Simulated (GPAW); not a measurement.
# How the form of the self-energy moves the gap of AlN (P6_3mc)

Wanted: the gap of AlN (P6_3mc) under several approximations, with cost.

Method: LDA and many-body steps on it, plane waves, in GPAW 26.7.0.

The database entry behind the starting cell differs from later determinations by our own check (inner coordinate u about 0.002 short), so it need not match the best structure at ambient conditions.

## (1) The structure

The structure is hexagonal, space group P6_3mc (No. 186). Conventional cell: a = 3.113 Å, b = 3.113 Å, c = 4.981 Å, α = 90.00°, β = 90.00°, γ = 120.00°. Nearest to Al lie 4 N at 1.89 Å. Nearest to N lie 4 Al at 1.89 Å. Farther neighbours and most contacts between anions are not listed.

As a file:

```xyz
4
Lattice="3.1130 0.0000 0.0000 -1.5565 2.6959 0.0000 0.0000 0.0000 4.9810" Properties=species:S:1:pos:R:3 pbc="T T T"
Al    0.0000    1.7973    0.0000
Al    1.5565    0.8986    2.4905
N     0.0000    1.7973    1.8928
N     1.5565    0.8986    4.3833
```

The cell and positions come from the Crystallography Open Database and are kept as given unless a step says otherwise.

## (2) Empty states on the mesh, 6×6×4 mesh, 184 bands

This step: GPAW 26.7.0; DFT, LDA, plane waves, PAW.

The sums over transitions need many empty states on a uniform mesh; this step solves for them.

The input, run.py:

```python
import json
import numpy as np
from gpaw.mpi import world
from gpaw import GPAW

calc = GPAW('gs.gpw').fixed_density(kpts={'size': (6, 6, 4), 'gamma': True},
    parallel={'domain': 1, 'band': 1},
    txt='nscf.txt')
calc.diagonalize_full_hamiltonian(nbands=184)
calc.write('full.gpw', mode='all')
res = {}
kpts = calc.get_ibz_k_points()
res['kpts'] = kpts
res['eigenvalues'] = [calc.get_eigenvalues(kpt=k) for k in range(len(kpts))]
res['n_electrons'] = calc.get_number_of_electrons()

if world.rank == 0:
    with open('result.json', 'w') as f:
        json.dump(res, f, default=lambda x: x.tolist())
```

Run with:

```bash
mpirun -n 4 gpaw python run.py
```

Numbers of over 12 decimals in the logs are rounded to 6 here.

Log:

```text
Diagonalizing LCAO Hamiltonian
Converting LCAO to pw mode
convergence criteria:
- Maximum integral of absolute [eigenst]ate change: 4e-08 eV^2 / valence electron
maximum number of iterations: 100

SCF iterations
|iter     |     time |      energy | eigst |  dens |
|iter:   1|  |             | +0.96 |       |
|iter:   2|  |             | -0.56 |       |
|iter:   3|  |             | -1.61 |       |
[...]
|iter:   7|  |             | -5.97 |       |
|iter:   8|  |             | -6.59 |       |
|iter:   9|  |             | -7.62c|       |
SCF steps: 9
  __  _  _
 | _ |_)|_||  |
 |__||  | ||/\| - 26.7.0

Input parameters:
  mode=PW(ecut=600.0),
  convergence={'density': 1e-06, 'bands': -3},
  gpts=array([18, 18, 30]),
  kpts=MonkhorstPack(size=(6, 6, 4), gamma=True),
  maxiter=100,
  nbands=16,
  occupations=Occupations(name='fermi-dirac', width=0.001, fixmagmom=False),
  parallel={'domain': 1, 'band': 1},
  xc=XC(name='LDA')
Matrix size: 1412x1412
# Writing to full.gpw (mode='all')
  [... matrices ...]

timing:  # [seconds]
  Total: 18.934  # ━━━━━━━━━━━━━━━━━━━━━━━━━━━━━━━━━━━━━━━━━━━━━━━━━━━━━━━━━━
```

Wall time 24 s (4 MPI ranks of Arm Neoverse V1, shared host); peak memory 1.5 GiB; 95 s of CPU time.

This step gave:

```
gap                                                           : 4.245 eV
k of the valence top                                          : 0, 0, 0
k of the conduction bottom                                    : 0, 0, 0
least direct gap                                              : 4.245 eV
k points computed                                             : 24
lowest point of the top converged band, above the valence top : 136.4233 eV
```

On this mesh the gap is 4.245 eV.

## (3) G0W0, Godby-Needs plasmon pole

G0W0 replaces the xc potential by the self-energy, built once from these orbitals. Only a window of levels is corrected, while the sums run over the empty bands that the input names.

This step: G0W0 with a vertex from the rALDA kernel on LDA, plane waves, PAW.

The input, run.py:

```python
import json
import numpy as np
from gpaw.mpi import world
from gpaw.response.g0w0 import G0W0

gw = G0W0('full.gpw',
    filename='gw',
    kpts=[0],
    bands=(6, 10),
    ecut=150,
    nbands=174,
    integrate_gamma='WS',
    ppa=True,
    xc='rALDA',
    fxc_mode=None,
    fxc_modes=['GWP', 'GWS', 'GWG'],
    do_GW_too=True)
gw.calculate()
res = {mode: {k: v for k, v in r.items() if k != 'sigma_eskwn'}
       for mode, r in gw.all_results.items()}

if world.rank == 0:
    with open('result.json', 'w') as f:
        json.dump(res, f, default=lambda x: x.tolist())
```

Run with:

```bash
mpirun -n 4 gpaw python run.py
```

Log:

```text
Using integrator: PointIntegrator
FrequencyGridDescriptor(from 0.000+0.000j to 0.000+27.211j eV, 2 points)
Nonperiodic BCs:  [False False False]
Using integrator: PointIntegrator
FrequencyGridDescriptor(from 0.000+0.000j to 0.000+27.211j eV, 2 points)
Nonperiodic BCs:  [False False False]
  ___  _ _ _
 |   || | | |
 | | || | | |
 |__ ||_____|
 |___|

BZ k-points: Symmetries present (total): 6

  [... matrices ...]
144 k-points: 6 x 6 x 4 Monkhorst-Pack grid + [1/12,1/12,1/8]
24 k-points in the irreducible part of the Brillouin zone
       k-points in crystal coordinates                weights
   0:     0.00000000    0.00000000    0.00000000          1/144
   1:     0.00000000    0.00000000    0.25000000          2/144
   2:     0.00000000    0.00000000    0.50000000          1/144
   3:     0.16666667    0.00000000   -0.25000000          6/144
   4:     0.16666667    0.00000000    0.00000000          6/144
   5:     0.16666667    0.00000000    0.25000000          6/144
   6:     0.16666667    0.00000000    0.50000000          6/144
   7:     0.33333333   -0.16666667    0.00000000          6/144
   8:     0.33333333   -0.16666667    0.25000000         12/144
   9:     0.33333333   -0.16666667    0.50000000          6/144
          ...
  23:     0.50000000    0.50000000    0.50000000          3/144

Distributing spins, k-points and bands (1 x 1 x 4) over 4 processes
Number of blocks: 1

Quasi particle states:
k-points (IBZ indices): [0]
Band range: (6, 10)
  [... matrices ...]
Computational parameters:
Plane wave cut-off: 150 eV
Number of bands: 174
Coulomb cutoff: None
Broadening: 0.1 eV

fxc modes: GW, GWG, GWP, GWS
Kernel: rALDA
Using Godby-Needs plasmon-pole approximation:
  Fitting energy: i*E0, E0 = 1.000 Hartree
Summing all q:

Calculating screened Coulomb potential
No Coulomb truncation
FrequencyGridDescriptor(from 0.000+0.000j to 0.000+27.211j eV, 2 points)
Removing empty qpoint cache files...

Calculating chi0 body with:
    Ground state adapter containing:
    Number of spins: 1
    Number of kpoints: 144
    Number of irreducible kpoints: 24
    Number of completely occupied states: 8
    Number of partially occupied states: 8
    Occupied states memory: 1.1865234375 M / cpu

    Linear response parametrization:
    q_c: [1.3877787807814457e-17, 1.3877787807814457e-17, 0.0]
    Number of frequency points: 2
    Planewave cutoff: 150.0
    Number of bands: 174
    Number of planewaves: 159
    Broadening (eta): 1e-06
    comm.size: 4
    kncomm.size: 4
    blockcomm.size: 1

    Memory estimate of potentially large arrays:
        chi0_wGG: 0.771515 M / cpu
Integrating chi0 body.

Symmetries of q_c:
    Direct symmetries (Uq -> q): 6
    Indirect symmetries (TUq -> q): 6
In total 12 allowed symmetries.

  [... matrices ...]
24 groups of equivalent kpoints. 83.333333% reduction.

Integral kind: response function
Integrating chi0 head and wings.

Symmetries of q_c:
    Direct symmetries (Uq -> q): 6
    Indirect symmetries (TUq -> q): 6
In total 12 allowed symmetries.

  [... matrices ...]
24 groups of equivalent kpoints. 83.333333% reduction.

Integral kind: response function wings
Calculating rALDA kernel at 150.0 eV cutoff
q point 0 complete
q point 1 complete
q point 2 complete
q point 3 complete
q point 4 complete
q point 5 complete
[...]
q point 9 complete
q point 10 complete
q point 11 complete
[... the further q-points ...]

Results:
f:      Occupation numbers
eps:     KS-eigenvalues [eV]
vxc:     KS vxc [eV]
exx:     Exact exchange [eV]
sigma:   Self-energies [eV]
dsigma:  Self-energy derivatives
Z:       Renormalization factors
qp:      QP-energies [eV]

k-point 0 (0): (0.000, 0.000, 0.000)                GWP
band       f     eps     vxc     exx   sigma  dsigma       Z      qp
                                                                  GWP
   6   1.000   5.672 -17.861 -21.626   2.957  -0.282   0.780   5.042
   7   1.000   5.854 -17.999 -21.701   2.927  -0.282   0.780   5.251
   8   0.000  10.100 -14.766  -9.959  -3.853  -0.233   0.811  10.873
   9   0.000  12.405 -13.656  -8.061  -4.406  -0.218   0.821  13.381
                                                                  GWS
   6   1.000   5.672 -17.861 -21.626   3.106  -0.242   0.805   5.142
   7   1.000   5.854 -17.999 -21.701   3.070  -0.242   0.805   5.347
[...]
GWG
[...]
GW
[...]
7   1.000   5.854 -17.999 -21.701   2.852  -0.264   0.791   5.182
   8   0.000  10.100 -14.766  -9.959  -3.717  -0.218   0.821  10.995
   9   0.000  12.405 -13.656  -8.061  -4.227  -0.205   0.830  13.540
```

Run time: 9.1 min. Hardware: 4 MPI ranks; peak memory 3 GiB.

This step gave:

```yaml
gap_with_the_vertex_in_the_polarisability: 5.622 eV
gap_with_the_vertex_in_the_self_energy: 6.051 eV
gap_with_the_vertex_in_both: 5.872 eV
g0w0_gap_on_the_points_computed: 5.813 eV
least_direct_g0w0_gap_on_the_computed_points: 5.813 eV
z_at_the_valence_top: 0.7912
z_at_the_conduction_bottom: 0.8212
starting_gap_on_the_mesh: 4.245 eV
k_of_the_valence_top: 0, 0, 0
k_of_the_conduction_bottom: 0, 0, 0
```

The gap on the mesh goes from 4.25 eV to 5.81 eV, a correction of +1.57 eV.

## (4) G0W0 with rALDA vertex

Edit run.py of step 3 so:

```diff
@@ -9,4 +9,4 @@
     bands=(6, 10),
-    ecut=150,
-    nbands=174,
+    ecut=90,
+    nbands=81,
     integrate_gamma='WS',
@@ -14,5 +14,3 @@
     xc='rALDA',
-    fxc_mode=None,
-    fxc_modes=['GWP', 'GWS', 'GWG'],
-    do_GW_too=True)
+    fxc_mode='GWG')
 gw.calculate()
```

Run with:

```bash
mpirun -n 4 gpaw python run.py
```

Log:

```text
Using integrator: PointIntegrator
FrequencyGridDescriptor(from 0.000+0.000j to 0.000+27.211j eV, 2 points)
Nonperiodic BCs:  [False False False]
Using integrator: PointIntegrator
FrequencyGridDescriptor(from 0.000+0.000j to 0.000+27.211j eV, 2 points)
Nonperiodic BCs:  [False False False]
  ___  _ _ _
 |   || | | |
 | | || | | |
 |__ ||_____|
 |___|

BZ k-points: Symmetries present (total): 6

  [... matrices ...]
144 k-points: 6 x 6 x 4 Monkhorst-Pack grid + [1/12,1/12,1/8]
24 k-points in the irreducible part of the Brillouin zone
       k-points in crystal coordinates                weights
   0:     0.00000000    0.00000000    0.00000000          1/144
   1:     0.00000000    0.00000000    0.25000000          2/144
   2:     0.00000000    0.00000000    0.50000000          1/144
[...]
9:     0.33333333   -0.16666667    0.50000000          6/144
          ...
  23:     0.50000000    0.50000000    0.50000000          3/144

Distributing spins, k-points and bands (1 x 1 x 4) over 4 processes
Number of blocks: 1

Quasi particle states:
k-points (IBZ indices): [0]
Band range: (6, 10)
  [... matrices ...]
Computational parameters:
Plane wave cut-off: 90 eV
Number of bands: 81
Coulomb cutoff: None
Broadening: 0.1 eV

fxc modes: GWG
Kernel: rALDA
Using Godby-Needs plasmon-pole approximation:
  Fitting energy: i*E0, E0 = 1.000 Hartree
Summing all q:

Calculating screened Coulomb potential
No Coulomb truncation
FrequencyGridDescriptor(from 0.000+0.000j to 0.000+27.211j eV, 2 points)
Removing empty qpoint cache files...

Calculating chi0 body with:
    Ground state adapter containing:
    Number of spins: 1
    Number of kpoints: 144
    Number of irreducible kpoints: 24
    Number of completely occupied states: 8
    Number of partially occupied states: 8
    Occupied states memory: 1.1865234375 M / cpu

    Linear response parametrization:
    q_c: [1.3877787807814457e-17, 1.3877787807814457e-17, 0.0]
    Number of frequency points: 2
    Planewave cutoff: 90.0
    Number of bands: 81
    Number of planewaves: 97
    Broadening (eta): 1e-06
    comm.size: 4
    kncomm.size: 4
    blockcomm.size: 1

    Memory estimate of potentially large arrays:
        chi0_wGG: 0.287140 M / cpu
Integrating chi0 body.

Symmetries of q_c:
    Direct symmetries (Uq -> q): 6
    Indirect symmetries (TUq -> q): 6
In total 12 allowed symmetries.

  [... matrices ...]
24 groups of equivalent kpoints. 83.333333% reduction.

Integral kind: response function
Integrating chi0 head and wings.

Symmetries of q_c:
    Direct symmetries (Uq -> q): 6
    Indirect symmetries (TUq -> q): 6
In total 12 allowed symmetries.

  [... matrices ...]
24 groups of equivalent kpoints. 83.333333% reduction.

Integral kind: response function wings
Calculating rALDA kernel at 90.0 eV cutoff
q point 0 complete
q point 1 complete
q point 2 complete
[...]
q point 10 complete
q point 11 complete
[... the further q-points ...]

Results:
f:      Occupation numbers
eps:     KS-eigenvalues [eV]
vxc:     KS vxc [eV]
exx:     Exact exchange [eV]
sigma:   Self-energies [eV]
dsigma:  Self-energy derivatives
Z:       Renormalization factors
qp:      QP-energies [eV]

k-point 0 (0): (0.000, 0.000, 0.000)                GWG
band       f     eps     vxc     exx   sigma  dsigma       Z      qp
                                                                  GWG
   6   1.000   5.672 -17.861 -21.626   3.430  -0.252   0.799   5.405
   7   1.000   5.854 -17.999 -21.701   3.399  -0.252   0.799   5.613
   8   0.000  10.100 -14.766  -9.959  -3.285  -0.200   0.833  11.368
   9   0.000  12.405 -13.656  -8.061  -3.741  -0.191   0.840  13.961
```

It took 2.5 min on 4 MPI ranks; peak memory 1.9 GiB.

Numbers from this step:

* quasiparticle gap on the points computed: 5.754 eV
* least direct quasiparticle gap on the computed points: 5.754 eV
* Z at the valence top: 0.7985
* Z at the conduction bottom: 0.8331
* starting gap on the mesh: 4.245 eV
* k of the valence top: 0, 0, 0
* k of the conduction bottom: 0, 0, 0

Against G0W0 in GPAW (6×6×4 mesh, 174 bands, screening to 150 eV, Godby-Needs plasmon pole), the gap moves by −0.059 eV.

## (5) Side by side

Times are wall times on 4 MPI ranks of Arm Neoverse V1, shared host, good to a factor of about two.

| run | mesh | bands | screening cutoff (eV) | DFT gap (eV) | gap on the mesh (eV) | direct (eV) | time |
| --- | --- | --- | --- | --- | --- | --- | --- |
| G0W0, Godby-Needs plasmon pole | 6×6×4 | 174 | 150 | 4.245 | 5.813 | 5.813 | 9.1 min |
| G0W0 with rALDA vertex | 6×6×4 | 81 | 90 | 4.245 | 5.754 | 5.754 | 2.5 min |

## (6) What came out

| Item | Value |
| --- | --- |
| G0W0, Godby-Needs plasmon pole | 5.813 eV |
| G0W0 with rALDA vertex | 5.754 eV |
| known limits | not at the basis limit |

In words: G0W0 with rALDA vertex: −0.059 eV against G0W0, Godby-Needs plasmon pole, at other bands or cutoff, so not like for like. With the rALDA kernel as a vertex the gap is 5.62 eV (in the polarisability), 6.05 eV (in the self-energy) and 5.87 eV (in both), against 5.81 eV without. Bands and cutoff are finite, so the gap is not at the basis limit. The miss can reach some tenths of an eV and take either sign; the mesh is an error of its own. These stock PAW sets were not made for GW. In the G0W0 runs levels were corrected at 1 k point alone, so a gap called «on the mesh» is the least over those, and an edge elsewhere would be missed.

[Paths, hosts, dates, memory and timing lines, banners, echoed tables and standing remarks are left out of the program output.]

[Logs are printed without paths, hosts, clocks, repeated set-up lines and the standing remarks that a program may print on its own settings, such as how far it seeks lower states.]

[Runs of the session that timed out or met a known fault of the program may be left out.]

[Hosts, paths, dates, database ids (printed as entryN), source tags and the programs' standing remarks are cut or masked in the printed files.]
